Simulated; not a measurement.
# S_O (0) in a 54-atom cell of MgO (Fm-3m)

Aim: the structure, spin and electronic states of S_O in MgO (Fm-3m) with charge 0. The model is a cell of 54 host atoms with 1 O taken out and 1 S put in.

Main program and level: unnamed code; plane-wave PAW DFT, r2SCAN; relaxation and single points of a defect supercell.

**1. Starting point**

The cell holds 54 atoms: 27 Mg, 26 O and 1 S. Cell: a = 8.925 Å, b = 8.925 Å, c = 8.925 Å, α = 60.0°, β = 60.0°, γ = 60.0°. It derives from MgO (space group Fm-3m). Nearest the centre at fractional (0.500, 0.500, 0.500): S28 at 0.00 Å, Mg51 at 2.10 Å, Mg47 at 2.10 Å, Mg35 at 2.10 Å, Mg45 at 2.10 Å, Mg29 at 2.10 Å, Mg33 at 2.10 Å, O30 at 2.98 Å.

Known beforehand: the electronic dielectric constant, 3.24, and the static one, 10.37, from a response run on this crystal (DFPT, PBEsol) at that run's own cell.

The cell's shortest repeat is 8.9 Å.

**2. Relaxing the atoms, r2SCAN**

Each atom starts 0.05 Å or so off its site in a random direction: a symmetric start keeps its symmetry, and would miss off-centre moves and Jahn–Teller distortions. Forces are taken at one point at (¼, ¼, ¼).

q0.relax/input.yaml

```yaml
crystal:
  lattice:
    - [0.0, 6.31124291, 6.31124291]
    - [6.31124291, 0.0, 6.31124291]
    - [6.31124291, 6.31124291, 0.0]
  atoms:
    - { symbol: Mg, position: [0.0, 0.0, 0.0] }
    - { symbol: O, position: [0.16666667, 0.16666667, 0.16666667] }
    - { symbol: Mg, position: [0.0, 0.0, 0.33333333] }
    - { symbol: O, position: [0.16666667, 0.16666667, 0.5] }
    - { symbol: Mg, position: [0.0, 0.0, 0.66666667] }
    - { symbol: O, position: [0.16666667, 0.16666667, 0.83333333] }
    - { symbol: Mg, position: [0.0, 0.33333333, 0.0] }
    - { symbol: O, position: [0.16666667, 0.5, 0.16666667] }
    - { symbol: Mg, position: [0.0, 0.33333333, 0.33333333] }
    - { symbol: O, position: [0.16666667, 0.5, 0.5] }
    - { symbol: Mg, position: [0.0, 0.33333333, 0.66666667] }
    - { symbol: O, position: [0.16666667, 0.5, 0.83333333] }
    - { symbol: Mg, position: [0.0, 0.66666667, 0.0] }
    - { symbol: O, position: [0.16666667, 0.83333333, 0.16666667] }
    - { symbol: Mg, position: [0.0, 0.66666667, 0.33333333] }
    - { symbol: O, position: [0.16666667, 0.83333333, 0.5] }
    - { symbol: Mg, position: [0.0, 0.66666667, 0.66666667] }
    - { symbol: O, position: [0.16666667, 0.83333333, 0.83333333] }
    - { symbol: Mg, position: [0.33333333, 0.0, 0.0] }
    - { symbol: O, position: [0.5, 0.16666667, 0.16666667] }
    - { symbol: Mg, position: [0.33333333, 0.0, 0.33333333] }
    - { symbol: O, position: [0.5, 0.16666667, 0.5] }
    - { symbol: Mg, position: [0.33333333, 0.0, 0.66666667] }
    - { symbol: O, position: [0.5, 0.16666667, 0.83333333] }
    - { symbol: Mg, position: [0.33333333, 0.33333333, 0.0] }
    - { symbol: O, position: [0.5, 0.5, 0.16666667] }
    - { symbol: Mg, position: [0.33333333, 0.33333333, 0.33333333] }
    - { symbol: S, position: [0.5, 0.5, 0.5] }
    - { symbol: Mg, position: [0.33333333, 0.33333333, 0.66666667] }
    - { symbol: O, position: [0.5, 0.5, 0.83333333] }
    - { symbol: Mg, position: [0.33333333, 0.66666667, 0.0] }
    - { symbol: O, position: [0.5, 0.83333333, 0.16666667] }
    - { symbol: Mg, position: [0.33333333, 0.66666667, 0.33333333] }
    - { symbol: O, position: [0.5, 0.83333333, 0.5] }
    - { symbol: Mg, position: [0.33333333, 0.66666667, 0.66666667] }
    - { symbol: O, position: [0.5, 0.83333333, 0.83333333] }
    - { symbol: Mg, position: [0.66666667, 0.0, 0.0] }
    - { symbol: O, position: [0.83333333, 0.16666667, 0.16666667] }
    - { symbol: Mg, position: [0.66666667, 0.0, 0.33333333] }
    - { symbol: O, position: [0.83333333, 0.16666667, 0.5] }
    - { symbol: Mg, position: [0.66666667, 0.0, 0.66666667] }
    - { symbol: O, position: [0.83333333, 0.16666667, 0.83333333] }
    - { symbol: Mg, position: [0.66666667, 0.33333333, 0.0] }
    - { symbol: O, position: [0.83333333, 0.5, 0.16666667] }
    - { symbol: Mg, position: [0.66666667, 0.33333333, 0.33333333] }
    - { symbol: O, position: [0.83333333, 0.5, 0.5] }
    - { symbol: Mg, position: [0.66666667, 0.33333333, 0.66666667] }
    - { symbol: O, position: [0.83333333, 0.5, 0.83333333] }
    - { symbol: Mg, position: [0.66666667, 0.66666667, 0.0] }
    - { symbol: O, position: [0.83333333, 0.83333333, 0.16666667] }
    - { symbol: Mg, position: [0.66666667, 0.66666667, 0.33333333] }
    - { symbol: O, position: [0.83333333, 0.83333333, 0.5] }
    - { symbol: Mg, position: [0.66666667, 0.66666667, 0.66666667] }
    - { symbol: O, position: [0.83333333, 0.83333333, 0.83333333] }
  host:
    repeats: [3, 3, 3]
    atoms:
      - { symbol: Mg, position: [0.0, 0.0, 0.0] }
      - { symbol: O, position: [0.5, 0.5, 0.5] }
basis:
  ecutwfc: 500
  xc_grid: 2
hamiltonian:
  xc: r2scan
  pseudopotentials: { kind: paw, paw: { folder: soft_1 } }
kpoints:
  mp_grid: { grid: [1, 1, 1], shift: [0.25, 0.25, 0.25] }
scf:
  occupations: { method: fixed }
  max_iter: 80
output:
  forces: true
  charged_corrections:
    epsilon: 3.24
    static_epsilon: 10.37
    defect_position: [0.5, 0.5, 0.5]
relax:
  f_tol: 0.02
  max_steps: 80
  random_displacement: { amplitude: 0.05, seed: 5595 }
checkpoint:
  write: "../q0.relax.run"
  compress: false
  write_wavefunctions: true
  write_every: 100000
```

Launch:

```bash
> dft run input.yaml --threads 4 --pin off --max-ram 7536MiB --backend cpu --events-out ev --progress --plain --runs-dir out
```

Numbers of over 12 decimals in the logs are rounded to 6 here.

Log:

```text
[... repeated set-up lines and file paths are left out, and long positions are rounded to six places ...]
Engine: dft, aarch64-unknown-linux-gnu
Pseudopotentials: kind: paw
Pseudopotential: Mg, paw, valence charge 10, recommended cutoff 500 eV (meta_gga), soft_1/Mg.paw
Pseudopotential: O, paw, valence charge 6, recommended cutoff 500 eV (meta_gga), soft_1/O.paw
Pseudopotential: S, paw, valence charge 6, recommended cutoff 500 eV (meta_gga), soft_1/S.paw
Functional definition: r2SCAN
  parameter k0 = 0.174
  parameter k1 = 0.065
  parameter a1 = 4.9479
  exchange = r2scan_x(k0 = k0, k1 = k1, a1 = a1)
  correlation = r2scan_c
Crystal: 54 atoms, lattice volume = 502.776 Å³
Basis set: ecut = 500 eV, 12675 PW (Γ), exchange–correlation on 144×144×144 points (8 copies of the dense FFT grid, shifted against one another)
Bands: 270, of which v1, the nominal top of the filled ones, is band 216 counted from 1 (215 counted from 0)
Symmetry: 1 space group operations
k-points: 1
Non-local potential: Mg, projectors of the file, l = 0: 3, l = 1: 2, l = 2: 1
Non-local potential: O, projectors of the file, l = 0: 2, l = 1: 2, l = 2: 1
Non-local potential: S, projectors of the file, l = 0: 2, l = 1: 2, l = 2: 1
PAW form: soft (Blöchl's): semilocal exchange-correlation on the pseudo side does not see the compensation charge
PAW frozen core: Mg, regenerated for the run's functional (the file was generated under x = pbe(κ = 0.804, μ = 0.219515), c = pbe(β = 0.066725))
PAW frozen core: O, regenerated for the run's functional (the file was generated under x = pbe(κ = 0.804, μ = 0.219515), c = pbe(β = 0.066725))
PAW frozen core: S, regenerated for the run's functional (the file was generated under x = pbe(κ = 0.804, μ = 0.219515), c = pbe(β = 0.066725))
PAW one-centre angular grid: Mg, 302 points (default); XC on 224 Gauss nodes
PAW one-centre angular grid: O, 302 points (default); XC on 160 Gauss nodes
PAW one-centre angular grid: S, 302 points (default); XC on 160 Gauss nodes
Initial density: superposition of atomic densities (chi_scale 0.1, normalization cell, long waves kept (reshape's long-wave potential 0.17 eV rms))
Initial wavefunctions: pseudopotential atomic-orbital guess
Functional: x = r2scan, c = r2scan; τ floored in thin density (d = 2e-4 eV/Å³)
SCF iter   1: F=—  HF=-67774.700370 eV  |F-HF|=—  |Δ(HF+E_count)|=         —  Δρ=7.92e-2  dr2=1.88e1  dr2_τ=1.89e0  ethr=3.10e-3  ⟨swp⟩=6.0  Hψ=782  notcnv=0  defer=50
preconditioner: auto → Resta (q_TF=auto, 2.660 Å⁻¹)  ε∞=3.1  [insulator: Δε(μ)=5.488 eV  Ē_g=16.917 eV  n_scr=168 (ndim 8)  ℏωp=24.3 eV  f_vac=0.000  ε∞_Penn≈3.1]
SCF iter   2: F=—  HF=-67781.407352 eV  |F-HF|=—  |Δ(HF+E_count)|=    6.71e0  Δρ=4.04e-2  dr2=5.64e0  dr2_τ=2.42e-1  ethr=3.10e-3  ⟨swp⟩=3.0  Hψ=483  notcnv=0  defer=51
SCF iter   3: F=—  HF=-67784.853705 eV  |F-HF|=—  |Δ(HF+E_count)|=    3.45e0  Δρ=1.02e-2  dr2=2.73e-1  dr2_τ=4.26e-2  ethr=1.31e-3  ⟨swp⟩=4.0  Hψ=483  notcnv=0  defer=52
SCF iter   4: F=—  HF=-67785.023109 eV  |F-HF|=—  |Δ(HF+E_count)|=   1.69e-1  Δρ=3.45e-3  dr2=5.07e-2  dr2_τ=6.42e-3  ethr=6.33e-5  ⟨swp⟩=4.0  Hψ=376  notcnv=0  defer=52
SCF iter   5: F=—  HF=-67785.020774 eV  |F-HF|=—  |Δ(HF+E_count)|=   2.34e-3  Δρ=8.11e-4  dr2=1.80e-3  dr2_τ=1.59e-4  ethr=1.17e-5  ⟨swp⟩=2.0  Hψ=329  notcnv=0  defer=52
SCF iter   6: F=—  HF=-67785.023754 eV  |F-HF|=—  |Δ(HF+E_count)|=   2.98e-3  Δρ=2.19e-4  dr2=1.57e-4  dr2_τ=2.05e-5  ethr=4.17e-7  ⟨swp⟩=2.0  Hψ=331  notcnv=0  defer=52
SCF iter   7: F=—  HF=-67785.023761 eV  |F-HF|=—  |Δ(HF+E_count)|=   7.94e-6  Δρ=6.00e-5  dr2=1.04e-5  dr2_τ=1.45e-6  ethr=3.62e-8  ⟨swp⟩=2.0  Hψ=329  notcnv=0  defer=52
SCF iter   8: F=-67785.023768 eV  HF=-67785.023768 eV  |F-HF|=1.28e-7  |Δ(HF+E_count)|=   6.33e-6  Δρ=8.97e-6  dr2=3.00e-7  dr2_τ=3.94e-8  ethr=2.31e-9  ⟨swp⟩=4.0  Hψ=787  notcnv=0
SCF 1 converged in 8 iterations: F = -67785.023768 eV  dr2 = 3.00e-7
  greatest PAW one-centre occupation: 1.000 electrons in one spin orbital (limit 2), on the Mg atom at site 32 (counted from 0), in its partial waves of l = 0
relax step   1: F+E_penalty+E_count = -67785.02376794 eV  Δ(F+E_penalty+E_count) = +0.000e0 eV  max|allowed force component| = 4.782e0 eV/Å  Δτ_max = 0.0000 Å  (8 SCF iters, dr2 threshold 1.00e-5 eV, accepted)
[... the SCF cycles and remarks between the steps are left out from here to the last step ...]
relax step   2: F+E_penalty+E_count = -67787.22501606 eV  Δ(F+E_penalty+E_count) = -2.201e0 eV  max|allowed force component| = 1.140e0 eV/Å  Δτ_max = 0.1350 Å  (6 SCF iters, dr2 threshold 1.00e-4 eV, accepted)
relax step   3: F+E_penalty+E_count = -67787.70217061 eV  Δ(F+E_penalty+E_count) = -4.772e-1 eV  max|allowed force component| = 1.326e-1 eV/Å  Δτ_max = 0.0700 Å  (6 SCF iters, dr2 threshold 8.12e-5 eV, accepted)
relax step   4: F+E_penalty+E_count = -67787.71161250 eV  Δ(F+E_penalty+E_count) = -9.442e-3 eV  max|allowed force component| = 5.983e-2 eV/Å  Δτ_max = 0.0131 Å  (6 SCF iters, dr2 threshold 1.10e-6 eV, accepted)
SCF iter   1: F=—  HF=-67787.712962 eV  |F-HF|=—  |Δ(HF+E_count)|=         —  Δρ=2.92e-4  dr2=3.02e-4  dr2_τ=5.64e-3  ethr=6.17e-7  ⟨swp⟩=5.0  Hψ=479  notcnv=0  defer=52
SCF iter   2: F=—  HF=-67787.712827 eV  |F-HF|=—  |Δ(HF+E_count)|=   1.36e-4  Δρ=1.56e-4  dr2=8.74e-5  dr2_τ=7.09e-6  ethr=6.99e-8  ⟨swp⟩=2.0  Hψ=398  notcnv=0  defer=52
SCF iter   3: F=—  HF=-67787.713398 eV  |F-HF|=—  |Δ(HF+E_count)|=   5.71e-4  Δρ=3.43e-5  dr2=3.45e-6  dr2_τ=1.05e-6  ethr=2.02e-8  ⟨swp⟩=2.0  Hψ=434  notcnv=0  defer=46
SCF iter   4: F=—  HF=-67787.713399 eV  |F-HF|=—  |Δ(HF+E_count)|=   1.13e-6  Δρ=1.33e-5  dr2=4.90e-7  dr2_τ=5.33e-8  ethr=7.98e-10  ⟨swp⟩=2.0  Hψ=331  notcnv=0  defer=46
SCF iter   5: F=—  HF=-67787.713399 eV  |F-HF|=—  |Δ(HF+E_count)|=   1.92e-7  Δρ=5.86e-6  dr2=1.29e-7  dr2_τ=1.34e-8  ethr=2.31e-11  ⟨swp⟩=5.0  Hψ=817  notcnv=0
SCF iter   6: F=-67787.713399 eV  HF=-67787.713399 eV  |F-HF|=1.00e-9  |Δ(HF+E_count)|=   1.05e-8  Δρ=1.25e-6  dr2=4.86e-9  dr2_τ=5.71e-10  ethr=2.31e-11  ⟨swp⟩=4.0  Hψ=647  notcnv=0
SCF 5 converged in 6 iterations: F = -67787.713399 eV  dr2 = 4.86e-9
relax step   5: F+E_penalty+E_count = -67787.71339917 eV  Δ(F+E_penalty+E_count) = -1.787e-3 eV  max|allowed force component| = 2.799e-3 eV/Å  Δτ_max = 0.0032 Å  (6 SCF iters, accepted)
NSCF: frozen V_eff on 1 k-points
the band table was solved once a step of the walk had ended and its energy, with any forces and stress, was formed, with the checks that follow a solve (1094 applications of the Hamiltonian). They found nothing against the state; [...]
iter 1 solved again at ethr=1.09e-12 eV; its pass at ethr=3.10e-3 eV (dr2=4.70e-9 eV) is discarded
SCF iter   1: F=—  HF=-67787.713399 eV  |F-HF|=—  |Δ(HF+E_count)|=         —  Δρ=1.25e-6  dr2=4.85e-9  dr2_τ=5.71e-10  ethr=1.09e-12  ⟨swp⟩=2.0  Hψ=933  notcnv=0
SCF iter   2: F=-67787.713399 eV  HF=-67787.713399 eV  |F-HF|=2.04e-10  |Δ(HF+E_count)|=  2.47e-10  Δρ=5.18e-7  dr2=8.98e-10  dr2_τ=1.33e-10  ethr=1.09e-12  ⟨swp⟩=3.0  Hψ=493  notcnv=0
SCF 6 converged in 2 iterations: F = -67787.713399 eV  dr2 = 8.98e-10
NSCF: frozen V_eff on 1 k-points
the band table was solved once a step of the walk had ended and its energy, with any forces and stress, was formed, with the checks that follow a solve (791 applications of the Hamiltonian). They found nothing against the state; [...]
SCF converged after 2 iterations
Free energy (F): -67787.713399 eV
Harris-Foulkes:  -67787.713399 eV  (|F-HF|=2.04e-10)
Internal energy: -67787.713399 eV  (E = F + TS)
E sigma→0 (E₀):  -67787.713399 eV
Fermi energy:    8.467372 eV
--- Per-component energies (eV) ---
  E_band       = -8330.366295
  E_kinetic    = 6561.900043
  E_local      = -45642.921381  (includes V_loc(G=0)·N_el)
  E_nonlocal   = 6645.014767
  E_hartree    = 15221.893787
  E_xc         = -2685.919449
  E_vxc        = -3835.732359  (∫ρ·V_xc dr)
  E_paw        = -13119.887696  (= ΣΔE_a)
  E_vpaw       = -2744.820487  (= ΣTr[D̂ρ^β])
  E_aug_tail   = 0.007105  (compensation charges beyond the density's cutoff)
  E_vtau       = 242.398696  (kinetic-family band-sum trace: ∫τ·v_τ [+ j·A + Jᵃ·Aᵃ] dr)
  E_ewald      = -34766.152721
  E_core_change = -1.647854  (= ΣΔE_core)
  E_smearing   = -0.000000  (= −TS)
  E_closure    = -0.000000  (closes the sum)
  Σ components = -67787.713399   (vs F -67787.713399, Δ=0.00e0)
--- Forces (eV/Å), atoms counted from 1 ---
  atom   1  Mg     0.00026018    -0.00020844    -0.00044643
  atom   2  O      0.00064615     0.00045684     0.00034004
  [... 9 atoms left out ...]
  atom  12  O     -0.00037773    -0.00043678     0.00007501
  [... 15 atoms left out ...]
  atom  28  S      0.00024968     0.00031405     0.00008911
  atom  29  Mg     0.00176916     0.00061311    -0.00311354
  atom  30  O      0.00162005     0.00120957     0.00082352
  [... 1 atom left out ...]
  atom  32  O      0.00019880     0.00016781    -0.00079914
  atom  33  Mg     0.00115216    -0.00266930     0.00014958
  [... 1 atom left out ...]
  atom  35  Mg     0.00258138    -0.00111398    -0.00077689
  [... 9 atoms left out ...]
  atom  45  Mg    -0.00246028     0.00058354     0.00002039
  [... 1 atom left out ...]
  atom  47  Mg    -0.00068168     0.00247008    -0.00106837
  [... 3 atoms left out ...]
  atom  51  Mg    -0.00109968    -0.00118383     0.00214233
  [... 3 atoms left out ...]
  max |Σ_I F_I| component: 1.71e-2 eV/Å
--- Band table (eV) ---
  k-point 0: bands = ["-67.0027", "-67.0013", "-67.0011", "-67.0011", [... 262 left out ...] "21.4320", "21.4868", "21.4869", "21.6208"]
--- Relaxed structure (5 steps of the walk, 5 accepted, 0 SCFs on fresh bases) ---
  F+E_penalty+E_count = -67787.71339917 eV   max|allowed force component| = 2.799e-3 eV/Å
  atoms:
    - { symbol: Mg, position: [-0.000447, 5.765781637693989e-5, 0.000177] }
    - { symbol: O, position: [0.165968, 0.166468, 0.166591] }
    [... 9 atoms left out ...]
    - { symbol: O, position: [0.161589, 0.500054, 0.838150] }
    [... 15 atoms left out ...]
    - { symbol: S, position: [0.499569, 0.500056, 0.500167] }
    - { symbol: Mg, position: [0.320170, 0.320628, 0.679614] }
    - { symbol: O, position: [0.499562, 0.500059, 0.838104] }
    [... 1 atom left out ...]
    - { symbol: O, position: [0.499562, 0.838034, 0.162195] }
    - { symbol: Mg, position: [0.320164, 0.679509, 0.320746] }
    [... 1 atom left out ...]
    - { symbol: Mg, position: [0.320118, 0.679464, 0.679591] }
    [... 9 atoms left out ...]
    - { symbol: Mg, position: [0.679035, 0.320645, 0.320749] }
    [... 1 atom left out ...]
    - { symbol: Mg, position: [0.678988, 0.320601, 0.679581] }
    [... 3 atoms left out ...]
    - { symbol: Mg, position: [0.678987, 0.679469, 0.320725] }
    [... 3 atoms left out ...]
```

Elapsed: 66 s, on 4 threads of Arm Neoverse V1, shared host; peak memory 1.5 GiB; 4.2 min of CPU time.

The steps of the relaxation:

```csv
step,energy less that of the first step (eV),largest force component (eV/Å)
1,0.0000,4.7821
2,-2.2012,1.1398
3,-2.6784,0.1326
4,-2.6878,0.0598
5,-2.6896,0.0028
```

The atoms that moved most (Å, from the sites as typed, ahead of the random displacement, the mean shift of all atoms taken out):

```csv
atom,dx,dy,dz,length
Mg51,0.000,0.000,0.161,0.161
Mg45,-0.161,0.000,0.000,0.161
Mg47,0.000,0.161,0.000,0.161
Mg33,0.000,-0.161,0.000,0.161
Mg35,0.161,0.000,0.000,0.161
Mg29,0.000,0.000,-0.161,0.161
O40,-0.029,0.029,0.000,0.041
O44,-0.029,0.000,0.029,0.041
```

The largest force component ends at 0.0028 eV/Å, within the tolerance of 0.02 eV/Å. The energy fell by 2.69 eV, counted from the randomly displaced start.

Neighbours of S28 at the end:

```csv
atom,distance (Å)
Mg33,2.265
Mg29,2.265
Mg45,2.265
Mg35,2.265
Mg51,2.265
Mg47,2.265
O26,3.016
O46,3.016
O22,3.016
O10,3.016
O34,3.016
O30,3.016
O44,3.017
O32,3.017
O16,3.017
O40,3.017
```

(Part 1 of 2 ends here.)

[Logs are printed without paths, hosts, clocks, repeated set-up lines and the standing remarks that a program may print on its own settings, such as how far it seeks lower states.]

[Hosts, paths, dates, database ids (printed as entryN), source tags and the programs' standing remarks are cut or masked in the printed files.]

[A defect's name tells the site on which it was built; relaxed atoms can leave that site.]

[For some hosts the program warned that the k-mesh of the response run may be too coarse for force constants and the static dielectric constant; such warnings are not shown here.]
